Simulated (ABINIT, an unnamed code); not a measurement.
# Excitons of MgO (P6_3mc): kernels and approximations, part 2 of 3

Aim: the absorption spectrum of MgO (P6_3mc) with electron-hole interaction, and what each part of the kernel does.

ABINIT 10.8.3 and the unnamed code; PBEsol and many-body steps on it, plane waves. Known limits of the many-body steps: not at the basis limit; coarse k mesh; bindings not settled in the k mesh.

So far. Step 4 (Self-energy, 3×3×2 mesh, 58 bands, screening to 119.7 …): The gap on the mesh goes from 3.36 eV to 5.30 eV, a correction of +1.94 eV. Step 5 (Excitons): The lowest state lies at 4.022 eV, 1.280 eV under the direct gap.

### Step 6. Triplet (no exchange term)

Level of this step: Bethe-Salpeter equation on PBEsol with a scissors shift, plane waves, norm-conserving pseudopotentials (ABINIT).

Contents of run.abi:

```
acell 3*1.0 Angstrom
rprim 
  3.307786986490 0.000000000027 0.000000000000
  -1.653893493269 2.864627560595 0.000000000000
  0.000000000000 0.000000000000 4.982881670000
ntypat 2
znucl 12 8
natom 4
typat 1 1 2 2
xred 
  0.333333333333 0.666666666667 0.002159740000
  0.666666666667 0.333333333333 0.502159740000
  0.333333333333 0.666666666667 0.402440260000
  0.666666666667 0.333333333333 0.902440260000
pp_dirpath "pseudos"
pseudos "Mg.upf, O.upf"
ecut 38
ngkpt 3 3 2
nshiftk 1
shiftk 0 0 0
kptopt 1
chksymbreak 0
istwfk *1
occopt 1
irdwfk 1
optdriver 99
bs_calctype 1
mbpt_sciss 1.937 eV
bs_loband 11
nband 18
bs_exchange_term 0
bs_coulomb_term 11
bs_coupling 0
bs_algorithm 1
bs_freq_mesh 0 9 0.05 eV
zcut 0.15 eV
ecuteps 4
ecutwfn 19
inclvkb 2
irdscr 1
indata_prefix "in"
outdata_prefix "out"
tmpdata_prefix "tmp"
```

Started as:

```
OMP_NUM_THREADS=1 mpirun -n 4 abinit run.abi > log
```

Numbers of over 12 decimals in the logs are rounded to 6 here.

Output:

```text
.Version 10.8.3 of ABINIT. v10.8.2 released Aug 2026.

 Symmetries : space group P6_3 m c (#186); Bravais hP (primitive hexag.)
[... echo of the input left out ...]
== DATASET  1 ==================================================================
-   mpi_nproc: 4, omp_nthreads: 1 (-1 if OMP is not activated)

--- !DatasetInfo
iteration_state: {dtset: 1, }
dimensions: {natom: 4, nkpt: 6, mband: 18, nsppol: 1, nspinor: 1, nspden: 1, mpw: 1278, }
cutoff_energies: {ecut:  19.0, pawecutdg:  -1.0, }
electrons: {nelect:   3.20000000E+01, charge:   0.00000000E+00, occopt:   1.00000000E+00, tsmear:   1.00000000E-02, }

 Exciton: Calculation of dielectric properties by solving the Bethe-Salpeter equation
 in frequency domain and reciprocal space on a transitions basis set.
 Based on a program developed by L. Reining, V. Olevano, F. Sottile,
 S. Albrecht, and G. Onida. Incorporated in ABINIT by M. Giantomassi.

.Using double precision arithmetic ; gwpc =  8

[... cell and pseudopotentials left out ...]
--------------------------------------------------------------------------------

 ==== K-mesh for the wavefunctions ====
 Number of points in the irreducible wedge :     6
[... list of points left out ...]
 Together with 12 symmetry operations and time-reversal symmetry
 yields    18 points in the full Brillouin Zone.

 ==== Q-mesh for the screening function ====
 Number of points in the irreducible wedge :     6
[... list of points left out ...]
 Together with 12 symmetry operations and time-reversal symmetry
 yields    18 points in the full Brillouin Zone.

 vcoul_init : cutoff-mode = AUXILIARY_FUNCTION
 q-points for optical limit:   1
     1)      0.000010    0.000020    0.000030
 setmesh: FFT mesh size selected  =    18x   18x   30
[...]
Number of electrons calculated from density =   31.8987; Expected =   32.0000
 average of density, n =  0.100113
 r_s =    1.3360
 omega_plasma =   30.5211 [eV]

. Writing resonant excitonic Hamiltonian on file out_BSR; file size=   0.00 [Gb].
 Direct diagonalization of the resonant excitonic Hamiltonian, Matrix size= 216
. Using LAPACK sequential version.
 Excitonic eigenvalues in eV up to n=   32
   3.97441   4.40293   4.40294   4.73703   4.73704   6.95891   6.95924   6.98282
   6.98307   7.05478   7.08790   7.14190   7.14198   7.14501   7.14505   7.30003
   7.30180   7.37221   7.45649   7.45898   7.52702   7.52866   7.61996   7.64195
   7.64361   7.71341   7.98318   7.98670   8.00567   8.04283   8.07851   8.07961

 First excitonic eigenvalue=    3.97 [eV]
 Last  excitonic eigenvalue=   12.44 [eV]

 GW  direct gap       5.30  0.00 [eV]
 EXC direct gap       3.97  0.00 [eV]
 EXC binding energy   1.33  0.00 [eV]

 Excitonic eigenvalues up to the GW energy gap [eV]
  1 (  3.97  0.00)
  2 (  4.40  0.00)
  3 (  4.40  0.00)
  4 (  4.74  0.00)
  5 (  4.74  0.00)

 Macroscopic dielectric function:
 omega [eV] <KS_RPA_nlf>  <GW_RPA_nlf>  <BSE>
   0.0000   2.4686   0.0000   2.1052   0.0000   2.5013   0.0000
   0.0500   2.4688   0.0008   2.1052   0.0003   2.5014   0.0008
   0.1000   2.4692   0.0016   2.1053   0.0006   2.5018   0.0015
[...]
0.4000   2.4773   0.0066   2.1081   0.0022   2.5093   0.0061
   0.4500   2.4796   0.0075   2.1089   0.0025   2.5115   0.0069

 Writing KS-RPA macroscopic dielectric function without local fields to file: out_RPA_NLF_MDF
 Writing GW-RPA macroscopic dielectric function without local fields to file: out_GW_NLF_MDF
 Writing EXC Macroscopic dielectric function to file: out_EXC_MDF

== END DATASET(S) ==============================================================
================================================================================

 -outvars: echo values of variables after computation  --------
           etotal      0.0000000000E+00
            nband          18
             nkpt           6
          spgroup         186
 [... the other variables as echoed above ...]

 Calculation completed.
```

The lowest triplet lies at 3.974 eV; without spin-orbit coupling triplets are dark, so no spectrum is read.

### Step 7. Beyond Tamm-Dancoff

run.abi: that of step 6 with these lines changed.

```diff
@@ -30,5 +30,5 @@
 nband 18
-bs_exchange_term 0
+bs_exchange_term 1
 bs_coulomb_term 11
-bs_coupling 0
+bs_coupling 1
 bs_algorithm 1
```

Output:

```text
.Version 10.8.3 of ABINIT. v10.8.2 released Aug 2026.

 Symmetries : space group P6_3 m c (#186); Bravais hP (primitive hexag.)
[... echo of the input left out ...]
== DATASET  1 ==================================================================
-   mpi_nproc: 4, omp_nthreads: 1 (-1 if OMP is not activated)

--- !DatasetInfo
iteration_state: {dtset: 1, }
dimensions: {natom: 4, nkpt: 6, mband: 18, nsppol: 1, nspinor: 1, nspden: 1, mpw: 1278, }
cutoff_energies: {ecut:  19.0, pawecutdg:  -1.0, }
electrons: {nelect:   3.20000000E+01, charge:   0.00000000E+00, occopt:   1.00000000E+00, tsmear:   1.00000000E-02, }

 Exciton: Calculation of dielectric properties by solving the Bethe-Salpeter equation
 in frequency domain and reciprocal space on a transitions basis set.
 Based on a program developed by L. Reining, V. Olevano, F. Sottile,
 S. Albrecht, and G. Onida. Incorporated in ABINIT by M. Giantomassi.

.Using double precision arithmetic ; gwpc =  8

[... cell and pseudopotentials left out ...]
--------------------------------------------------------------------------------

 ==== K-mesh for the wavefunctions ====
 Number of points in the irreducible wedge :     6
[... list of points left out ...]
 Together with 12 symmetry operations and time-reversal symmetry
 yields    18 points in the full Brillouin Zone.

 ==== Q-mesh for the screening function ====
 Number of points in the irreducible wedge :     6
[... list of points left out ...]
 Together with 12 symmetry operations and time-reversal symmetry
 yields    18 points in the full Brillouin Zone.

 vcoul_init : cutoff-mode = AUXILIARY_FUNCTION
 q-points for optical limit:   1
     1)      0.000010    0.000020    0.000030
 setmesh: FFT mesh size selected  =    18x   18x   30
[...]
q = (  0.000000  0.861563  0.000000) [r.l.u.]
 q = (  0.000000  0.000000  1.498648) [r.l.u.]
 q = (  0.994848 -0.497424  0.000000) [r.l.u.]
 q = (  0.000000  0.861563  0.000000) [r.l.u.]
 q = (  0.000000  0.000000  1.498648) [r.l.u.]
 Number of electrons calculated from density =   31.8987; Expected =   32.0000
 average of density, n =  0.100113
 r_s =    1.3360
 omega_plasma =   30.5211 [eV]

. Writing resonant excitonic Hamiltonian on file out_BSR; file size=   0.00 [Gb].
. Writing coupling excitonic Hamiltonian on file out_BSC; file size=   0.00 [Gb].
. Direct diagonalization of the full excitonic Hamiltonian, Matrix size= 432
. Using LAPACK sequential version to solve FHv = ev with H positive definite.
 First excitonic eigenvalue:    4.02 [eV].
 Last  excitonic eigenvalue:   12.59 [eV].

 GW  direct gap       5.30  0.00 [eV]
 EXC direct gap       4.02  0.00 [eV]
 EXC binding energy   1.28  0.00 [eV]

 Excitonic eigenvalues up to the GW energy gap [eV]
217 (  4.02  0.00)
218 (  4.45  0.00)
219 (  4.45  0.00)
220 (  4.79  0.00)
221 (  4.79  0.00)

 Macroscopic dielectric function:
 omega [eV] <KS_RPA_nlf>  <GW_RPA_nlf>  <BSE>
   0.0000   2.4686   0.0000   2.1052   0.0000   2.4519  -0.0000
   0.0500   2.4688   0.0008   2.1052   0.0003   2.4520   0.0007
   0.1000   2.4692   0.0016   2.1053   0.0006   2.4524   0.0014
[...]
0.4000   2.4773   0.0066   2.1081   0.0022   2.4593   0.0056
   0.4500   2.4796   0.0075   2.1089   0.0025   2.4613   0.0063

 Writing KS-RPA macroscopic dielectric function without local fields to file: out_RPA_NLF_MDF
 Writing GW-RPA macroscopic dielectric function without local fields to file: out_GW_NLF_MDF
 Writing EXC Macroscopic dielectric function to file: out_EXC_MDF

== END DATASET(S) ==============================================================
================================================================================

 -outvars: echo values of variables after computation  --------
           etotal      0.0000000000E+00
            nband          18
             nkpt           6
          spgroup         186
 [... the other variables as echoed above ...]

 Calculation completed.
```

Numbers from this step:

```yaml
direct_gap_of_the_transition_levels: 5.302 eV
transitions_in_the_window: 216
lowest_state: 4.02 eV
binding_of_the_lowest_state_below_the_direct_gap: 1.282 eV
coulomb_term_of_one_mesh_cell: 1.367 eV
```

The binding is 0.94 times the screened Coulomb term of one mesh cell (1.37 eV), so it is not shown settled.

The lowest state lies at 4.020 eV, 1.282 eV under the direct gap.

The ε₂ has structure finer than the step of the table below, so its rows give means over 0.2 eV, whole bins alone (the curve runs from 0 to 9 eV). Peaks (eV: height): BSE 4.45: 6.05, 7.05: 7.81, 8.10: 3.87; no electron-hole interaction 5.30: 2.64, 5.75: 4.07, 8.80: 4.70; Kohn-Sham, no shift 3.80: 4.07, 6.85: 4.68, 7.90: 9.68.

Mean over the three Cartesian directions of q; broadening 0.15 eV; transition window only. Limits: finite bands, cutoff and mesh; coarse k mesh; exciton not shown settled in the k mesh. ε₂ against photon energy; means over each step:

| photon energy (eV) | BSE | no electron-hole interaction | Kohn-Sham, no shift |
| --- | --- | --- | --- |
| 0.2 | 0.00277 | 0.00111 | 0.00327 |
| 0.4 | 0.00563 | 0.00226 | 0.00661 |
| 0.6 | 0.00858 | 0.00340 | 0.0102 |
| 0.8 | 0.0117 | 0.00458 | 0.0140 |
| 1.0 | 0.0152 | 0.00583 | 0.0184 |
| 1.2 | 0.0190 | 0.00716 | 0.0235 |
| 1.4 | 0.0233 | 0.00856 | 0.0295 |
| 1.6 | 0.0284 | 0.0101 | 0.0370 |
| 1.8 | 0.0344 | 0.0118 | 0.0466 |
| 2.0 | 0.0417 | 0.0136 | 0.0596 |
| 2.2 | 0.0508 | 0.0157 | 0.0781 |
| 2.4 | 0.0627 | 0.0181 | 0.107 |
| 2.6 | 0.0788 | 0.0208 | 0.155 |
| 2.8 | 0.101 | 0.0240 | 0.249 |
| 3.0 | 0.136 | 0.0279 | 0.487 |
| 3.2 | 0.192 | 0.0326 | 1.33 |
| 3.4 | 0.297 | 0.0385 | 2.38 |
| 3.6 | 0.537 | 0.0460 | 2.14 |
| 3.8 | 1.31 | 0.0561 | 3.60 |
| 4.0 | 3.13 | 0.0702 | 1.75 |
| 4.2 | 2.95 | 0.0908 | 0.631 |
| 4.4 | 5.10 | 0.124 | 0.333 |
| 4.6 | 3.33 | 0.182 | 0.225 |
| 4.8 | 1.12 | 0.304 | 0.179 |
| 5.0 | 0.542 | 0.647 | 0.162 |
| 5.2 | 0.348 | 1.83 | 0.163 |
| 5.4 | 0.269 | 2.22 | 0.179 |
| 5.6 | 0.241 | 2.59 | 0.214 |
| 5.8 | 0.245 | 3.34 | 0.283 |
| 6.0 | 0.279 | 1.22 | 0.431 |
| 6.2 | 0.358 | 0.501 | 0.832 |
| 6.4 | 0.528 | 0.291 | 2.19 |
| 6.6 | 0.943 | 0.209 | 2.99 |
| 6.8 | 2.32 | 0.174 | 4.02 |
| 7.0 | 6.44 | 0.163 | 2.98 |
| 7.2 | 5.85 | 0.168 | 1.49 |
| 7.4 | 2.71 | 0.189 | 1.75 |
| 7.6 | 2.02 | 0.233 | 3.52 |
| 7.8 | 1.71 | 0.320 | 7.33 |
| 8.0 | 3.21 | 0.514 | 7.32 |
| 8.2 | 3.51 | 1.11 | 2.57 |
| 8.4 | 2.80 | 2.72 | 1.13 |
| 8.6 | 1.98 | 3.04 | 0.721 |
| 8.8 | 1.54 | 4.23 | 0.663 |

### Step 8. Dielectric constant by perturbation theory

This step: unnamed code; DFT, PBEsol, linear response to an electric field, plane waves, PAW.

ε∞ sets how strongly the crystal screens. Perturbation theory gives it with local fields and without a sum over empty bands.

Contents of input.yaml:

```yaml
crystal:
  lattice:
    - [3.3077869865, 0.0, 0.0]
    - [-1.6538934933, 2.8646275606, 0.0]
    - [0.0, 0.0, 4.98288167]
  atoms:
    - { symbol: Mg, position: [0.3333333333, 0.6666666667, 0.00215974] }
    - { symbol: Mg, position: [0.6666666667, 0.3333333333, 0.50215974] }
    - { symbol: O, position: [0.3333333333, 0.6666666667, 0.40244026] }
    - { symbol: O, position: [0.6666666667, 0.3333333333, 0.90244026] }
kpoints:
  mp_grid: { grid: [6, 6, 4] }
hamiltonian:
  xc: pbesol
scf:
  occupations: { method: fixed }
dielectric: {}
```

Started as:

```
dft run input.yaml --threads 4 --pin off --max-ram 7372MiB --backend cpu --events-out ev --progress --plain --runs-dir out
```

Output:

```text
Engine: dft, x86_64-unknown-linux-gnu
Pseudopotentials: kind: paw
Pseudopotential: Mg, paw, valence charge 10, recommended cutoff 420 eV (normal), Mg.paw
Pseudopotential: O, paw, valence charge 6, recommended cutoff 420 eV (normal), O.paw
Functional definition: PBEsol
  exchange = pbesol_x
  correlation = pbesol_c
Crystal: 4 atoms, lattice volume = 47.216 Å³
[...]
-0.00000    1.79511    0.00000
[...]
site 2:
[...]
-0.00000   -0.00000   -1.91078
    site 3:
        -1.79511    0.00000   -0.00000
         0.00000   -1.79511   -0.00000
        -0.00000   -0.00000   -1.91078
  Z* charge neutrality: 3.296e-3 e pre-enforcement
  solved inside a basis spanned on kpoints, on 6×6×4 k-points, its susceptibility summed on 10×10×6: ε∞ is read to err by 8.4e-3, Z* by 1.6e-2 e (field_mesh: kpoints solves on kpoints); Z* is corrected for what the basis lacks
[key lines of the parts left out:]
SCF converged after 8 iterations
Free energy (F): -4951.277599 eV
Fermi energy:    4.949608 eV
```

Run time: 8.5 s. Hardware: 4 threads; peak memory 0.69 GiB.

The field response gives a mean ε∞ of 3.06, which the model screening below takes as its input.

### Step 9. Model screening

This step: ABINIT 10.8.3; Bethe-Salpeter equation on PBEsol with a scissors shift, plane waves, norm-conserving pseudopotentials.

run.abi: that of step 7 with these lines changed.

```diff
@@ -31,6 +31,6 @@
 bs_exchange_term 1
-bs_coulomb_term 11
-bs_coupling 1
-bs_algorithm 1
-bs_freq_mesh 0 9 0.05 eV
+bs_coulomb_term 21
+bs_coupling 0
+bs_algorithm 2
+bs_freq_mesh 0 11 0.1 eV
 zcut 0.15 eV
@@ -39,3 +39,6 @@
 inclvkb 2
-irdscr 1
+mdf_epsinf 3.06
+irdden 1
+bs_haydock_niter 300
+bs_haydock_tol -0.02 0
 indata_prefix "in"
```

Started as:

```
OMP_NUM_THREADS=1 mpirun -n 4 abinit run.abi > log
```

Output:

```text
.Version 10.8.3 of ABINIT. v10.8.2 released Aug 2026.

 Symmetries : space group P6_3 m c (#186); Bravais hP (primitive hexag.)
[... echo of the input left out ...]
== DATASET  1 ==================================================================
-   mpi_nproc: 4, omp_nthreads: 1 (-1 if OMP is not activated)

--- !DatasetInfo
iteration_state: {dtset: 1, }
dimensions: {natom: 4, nkpt: 6, mband: 18, nsppol: 1, nspinor: 1, nspden: 1, mpw: 1278, }
cutoff_energies: {ecut:  19.0, pawecutdg:  -1.0, }
[...]
0.1000   2.4692   0.0016   2.1053   0.0006   2.4609   0.0014
   0.2000   2.4708   0.0033   2.1059   0.0011   2.4623   0.0028
[...]
0.8000   2.5044   0.0140   2.1172   0.0046   2.4910   0.0119
   0.9000   2.5143   0.0161   2.1204   0.0052   2.4995   0.0135

== END DATASET(S) ==============================================================
================================================================================

 -outvars: echo values of variables after computation  --------
           etotal      0.0000000000E+00
            nband          18
             nkpt           6
          spgroup         186
 [... the other variables as echoed above ...]

 Calculation completed.
```

This step gave:

- direct gap of the transition levels: 5.302 eV
- transitions in the window: 216
- Coulomb term of one mesh cell: 1.410 eV

Mean over the three Cartesian directions of q; broadening 0.15 eV; transition window only. Limits: finite bands, cutoff and mesh; coarse k mesh; exciton not shown settled in the k mesh. ε₂ against photon energy; read off at these points:

| photon energy (eV) | BSE | no electron-hole interaction | Kohn-Sham, no shift |
| --- | --- | --- | --- |
| 0.00 | 0 | 0 | 0 |
| 0.30 | 0.0042 | 0.0017 | 0.00493 |
| 0.60 | 0.0087 | 0.0034 | 0.0102 |
| 0.90 | 0.0136 | 0.0052 | 0.0161 |
| 1.20 | 0.0192 | 0.00713 | 0.0234 |
| 1.50 | 0.0261 | 0.0093 | 0.0329 |
| 1.80 | 0.0348 | 0.0118 | 0.0465 |
| 2.10 | 0.0467 | 0.0146 | 0.0677 |
| 2.40 | 0.064 | 0.0181 | 0.106 |
| 2.70 | 0.0914 | 0.0224 | 0.190 |
| 2.90 | 0.120 | 0.0258 | 0.327 |
| 3.20 | 0.201 | 0.0326 | 1.24 |
| 3.50 | 0.418 | 0.0419 | 1.98 |
| 3.80 | 1.50 | 0.0560 | 4.07 |
| 4.00 | 3.49 | 0.0699 | 1.61 |
| 4.10 | 2.82 | 0.0790 | 0.931 |
| 4.40 | 5.86 | 0.123 | 0.326 |
| 4.70 | 1.38 | 0.226 | 0.196 |
| 5.00 | 0.469 | 0.610 | 0.162 |
| 5.30 | 0.278 | 2.64 | 0.168 |
| 5.60 | 0.232 | 2.43 | 0.213 |
| 5.90 | 0.255 | 2.03 | 0.337 |
| 6.20 | 0.358 | 0.483 | 0.792 |
| 6.50 | 0.687 | 0.238 | 3.18 |
| 6.80 | 2.30 | 0.173 | 4.19 |
| 7.10 | 7.31 | 0.163 | 1.81 |
| 7.40 | 2.57 | 0.188 | 1.66 |
| 7.70 | 1.70 | 0.266 | 4.72 |
| 8.00 | 4.04 | 0.500 | 7.54 |
| 8.20 | 3.18 | 1.04 | 2.39 |
| 8.50 | 2.27 | 3.10 | 0.841 |
| 8.80 | 1.34 | 4.70 | 0.649 |
| 9.10 | 0.614 | 1.51 | 1.44 |
| 9.40 | 0.602 | 2.05 | 2.31 |
| 9.70 | 1.04 | 6.18 | 1.28 |
| 10.00 | 2.99 | 5.25 | 1.69 |
| 10.10 | 3.27 | 2.90 | 1.48 |
| 10.30 | 1.71 | 1.23 | 0.959 |
| 10.60 | 1.43 | 0.664 | 1.75 |
| 10.90 | 0.550 | 0.839 | 1.29 |

### Step 10. Empty states on the mesh, 6×6×4 mesh, 32 bands

This step: DFT, PBEsol, plane waves, norm-conserving pseudopotentials.

Contents of run.abi:

```
acell 3*1.0 Angstrom
rprim 
  3.307786986490 0.000000000027 0.000000000000
  -1.653893493269 2.864627560595 0.000000000000
  0.000000000000 0.000000000000 4.982881670000
ntypat 2
znucl 12 8
natom 4
typat 1 1 2 2
xred 
  0.333333333333 0.666666666667 0.002159740000
  0.666666666667 0.333333333333 0.502159740000
  0.333333333333 0.666666666667 0.402440260000
  0.666666666667 0.333333333333 0.902440260000
pp_dirpath "pseudos"
pseudos "Mg.upf, O.upf"
ecut 38
ngkpt 6 6 4
nshiftk 1
shiftk 0.11 0.21 0.31
kptopt 3
chksymbreak 0
iscf -2
irdden 1
istwfk *1
nband 32
nbdbuf 4
tolwfr 1e-09
nstep 60
prtvol 0
indata_prefix "in"
outdata_prefix "out"
tmpdata_prefix "tmp"
```

Output:

```text
.Version 10.8.3 of ABINIT. v10.8.2 released Aug 2026.

 Symmetries : space group P6_3 m c (#186); Bravais hP (primitive hexag.)
[... echo of the input left out ...]
== DATASET  1 ==================================================================
-   mpi_nproc: 4, omp_nthreads: 1 (-1 if OMP is not activated)

--- !DatasetInfo
iteration_state: {dtset: 1, }
dimensions: {natom: 4, nkpt: 144, mband: 32, nsppol: 1, nspinor: 1, nspden: 1, mpw: 3582, }
cutoff_energies: {ecut:  38.0, pawecutdg:  -1.0, }
[...]
0.21456    0.39002    0.46259    0.58410    0.59906    0.67259    0.67693    0.68040
   0.71241    0.71319    0.78517    0.79391    0.80269    0.85406    0.94471    0.94997
 prteigrs : prtvol=0 or 1, do not print more k-points.

== END DATASET(S) ==============================================================
================================================================================

 -outvars: echo values of variables after computation  --------
            nband          32
             nkpt         144
          spgroup         186
 [... the other variables as echoed above ...]

 Calculation completed.
```

Numbers from this step:

```yaml
gap: 3.666 eV
k_of_the_valence_top: 0.0183, 0.035, 0.0775
k_of_the_conduction_bottom: 0.0183, 0.035, 0.0775
least_direct_gap: 3.666 eV
k_points_computed: 144
lowest_point_of_the_top_converged_band_above_the_valence_top: 19.43 eV
```

On this mesh the gap is 3.666 eV.

(Continued in part 3 of 3.)

[Paths, hosts, dates, memory and timing lines, banners, echoed tables and standing remarks are left out of the program output.]

[Logs are printed without paths, hosts, clocks, repeated set-up lines and the standing remarks that a program may print on its own settings, such as how far it seeks lower states.]

[Runs of the session that timed out or met a known fault of the program may be left out.]

[Hosts, paths, dates, database ids (printed as entryN), source tags and the programs' standing remarks are cut or masked in the printed files.]

[G0W0 gaps are taken among the corrected bands and points alone; a level outside them can change the order at an edge.]

[Where the unnamed code stands beside ABINIT at settings called matched, ABINIT's density can come from a denser mesh and the files from another edition; pairs whose starting gaps differed by over 0.03 eV were left out, so agreement reads better than it is.]
